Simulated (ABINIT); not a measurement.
Two runs on SiO2 (P6_322).

It takes space group P6_322 (No. 182, hexagonal). Conventional cell: a = 5.069 Å, b = 5.069 Å, c = 8.558 Å, α = 90.00°, β = 90.00°, γ = 120.00°. Si has 4 O at 1.60 to 1.61 Å nearest. O has 2 Si at 1.61 Å nearest. Nearest to O lie 2 Si at 1.60 Å. Farther neighbours and most contacts between anions are not listed.

```cif
data_structure
_symmetry_space_group_name_H-M 'P 1'
_symmetry_Int_Tables_number 1
_cell_length_a 5.0691
_cell_length_b 5.0691
_cell_length_c 8.5585
_cell_angle_alpha 90.000
_cell_angle_beta 90.000
_cell_angle_gamma 120.000
_cell_volume 190.45
loop_
_atom_site_label
_atom_site_type_symbol
_atom_site_fract_x
_atom_site_fract_y
_atom_site_fract_z
_atom_site_occupancy
Si1 Si 0.66667 0.33333 0.93713 1
Si2 Si 0.66667 0.33333 0.56287 1
Si3 Si 0.33333 0.66667 0.06287 1
Si4 Si 0.33333 0.66667 0.43713 1
O5 O 0.00000 0.42126 0.00000 1
O6 O 0.42126 0.42126 0.50000 1
O7 O 0.57874 0.00000 0.50000 1
O8 O 0.57874 0.57874 0.00000 1
O9 O 0.00000 0.57874 0.50000 1
O10 O 0.66667 0.33333 0.75000 1
O11 O 0.33333 0.66667 0.25000 1
O12 O 0.42126 0.00000 0.00000 1
```

The cell and positions are those that the Materials Project relaxed with its own functionals (PBE, PBE+U or r2SCAN), kept fixed.

The first (ABINIT, G0W0 on LDA, norm-conserving files, 3×3×1 mesh, 329 bands, screening to 106.1 eV, Godby-Needs plasmon pole) moved the gap on the mesh from 5.47 eV to 8.49 eV.

What gap does the second give (ABINIT, G0W0 on LDA, norm-conserving files, 3×3×1 mesh, 329 bands, screening to 106.1 eV, contour deformation)?

8.50 eV, that is +0.01 eV from the first. These two treatments agree here; that need not hold for other pole counts or grids.

A denser mesh or path gives a starting gap of 5.42 eV: the GW mesh misses a band edge, so its gaps are not the fundamental one.

The 3×3×1 mesh is coarse for this cell, which bears on the long-range parts of exchange and screening.

Wall times in the study that this comes from, which may hold more runs than are used here (ABINIT, LDA, SiO2, 12 atoms, cutoff 36 Ha), on shared hosts:

| run | k-mesh | bands | screening cutoff | frequencies | hardware | wall time |
| --- | --- | --- | --- | --- | --- | --- |
| SCF | 3×3×2 | – | – | – | 4 MPI ranks of Arm Neoverse V2 | 61 s |
| states at fixed density | 3×3×1 | 361 | – | – | 3 MPI ranks of Arm Neoverse V2 | 4.1 min |
| screening | 3×3×1 | 329 | 3.9 Ha | plasmon pole | 4 MPI ranks of Arm Neoverse V2 | 2.5 min |
| G0W0 self-energy | 3×3×1 | 329 | 3.9 Ha | plasmon pole | 4 MPI ranks of Arm Neoverse V2 | 5.1 min |
| screening | 3×3×1 | 329 | 3.9 Ha | – | 4 MPI ranks of Arm Neoverse V2 | 3.3 min |
| G0W0 self-energy | 3×3×1 | 329 | 3.9 Ha | contour deformation | 4 MPI ranks of Arm Neoverse V2 | 3.1 min |

Each time is that of one step. Some steps read the files of earlier runs, which need not all be listed here.

[Paths, hosts, dates, memory and timing lines, banners, echoed tables and standing remarks are left out of the program output.]

[Logs are printed without paths, hosts, clocks, repeated set-up lines and the standing remarks that a program may print on its own settings, such as how far it seeks lower states.]

[Runs of the session that timed out or met a known fault of the program may be left out.]

[Hosts, paths, dates, database ids (printed as entryN), source tags and the programs' standing remarks are cut or masked in the printed files.]

[G0W0 gaps are taken among the corrected bands and points alone; a level outside them can change the order at an edge.]

[Where the unnamed code stands beside ABINIT at settings called matched, ABINIT's density can come from a denser mesh and the files from another edition; pairs whose starting gaps differed by over 0.03 eV were left out, so agreement reads better than it is.]
